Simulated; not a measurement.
The system is EuP, space group Fm-3m.

It takes space group Fm-3m (No. 225, cubic). Conventional cell: a = 5.916 Å, b = 5.916 Å, c = 5.916 Å, α = 90.00°, β = 90.00°, γ = 90.00°. Nearest to Eu lie 6 P at 2.96 Å. Nearest to P lie 6 Eu at 2.96 Å. Farther neighbours are not listed.

```
Eu P
1.0
     0.00000    2.95807    2.95807
     5.91615    0.00000    5.91615
     5.91615    2.95807    2.95807
Eu P
2 2
Direct
  0.00000 0.00000 0.00000
  0.00000 0.50000 0.00000
  0.50000 0.00000 0.50000
  0.50000 0.50000 0.50000
```

Computed with an electronic-structure code: LDA with U = 6 eV on Eu f; plane-wave spin-polarised DFT, collinear, default PAW files, self-consistent single point. Run with cutoff 420 eV, 12×6×12 k-mesh, Fermi-Dirac occupations, smearing width 0.1 eV, search for lower states off, initial order antiferro q=(0,1/2,1/2) +-, supercell matrix ([1, 0, 0], [0, 2, 0], [0, 1, 1]), start orbitals atoms, PAW set soft 2, starting moments 7 -7 0 0 μB. Functional: LDA with U = 6 eV on Eu f. The cell is a computed entry of a database, at its computed volume; whether it is the phase that this substance takes at low temperature was not checked, so the results belong to this structure alone. The program's own search for lower states was off in the run that this rests on. The 4f shell is half filled, so it carries no orbital moment to first order.

Q: Predict the site moment.

By Hund's rule a half-filled 4f shell holds seven parallel spins, so Eu carries about 7 μB. Opposed moments of equal size cancel, so the cell has no net moment. Symmetry leaves 2 kinds of site among the 4 atoms, and equivalent atoms carry values of equal size. Of the site moment by atom, the largest in size is 6.73 μB, on Eu1.

Site moment by atom:

```csv
atom,site moment (μB)
Eu1,6.73
Eu2,-6.73
P3,0.04
P4,-0.04
```

Measured cost: 11 s on 4 threads of Arm Neoverse V2, shared host (SCF, LDA+U, spin-polarised, EuP, 4 atoms, k-mesh 12×6×12, cutoff 420 eV).

[Logs and program files are shortened in this print: banners, set-up blocks, solver, clock and traceback lines can be left out without a mark of their own.]

[Logs are printed without paths, hosts, clocks, repeated set-up lines and the standing remarks that a program may print on its own settings, such as how far it seeks lower states.]

[Hosts, paths, dates, database ids (printed as entryN), source tags and the programs' standing remarks are cut or masked in the printed files.]

[Where a cell is said to come from a database of computed structures, the database is the Materials Project.]
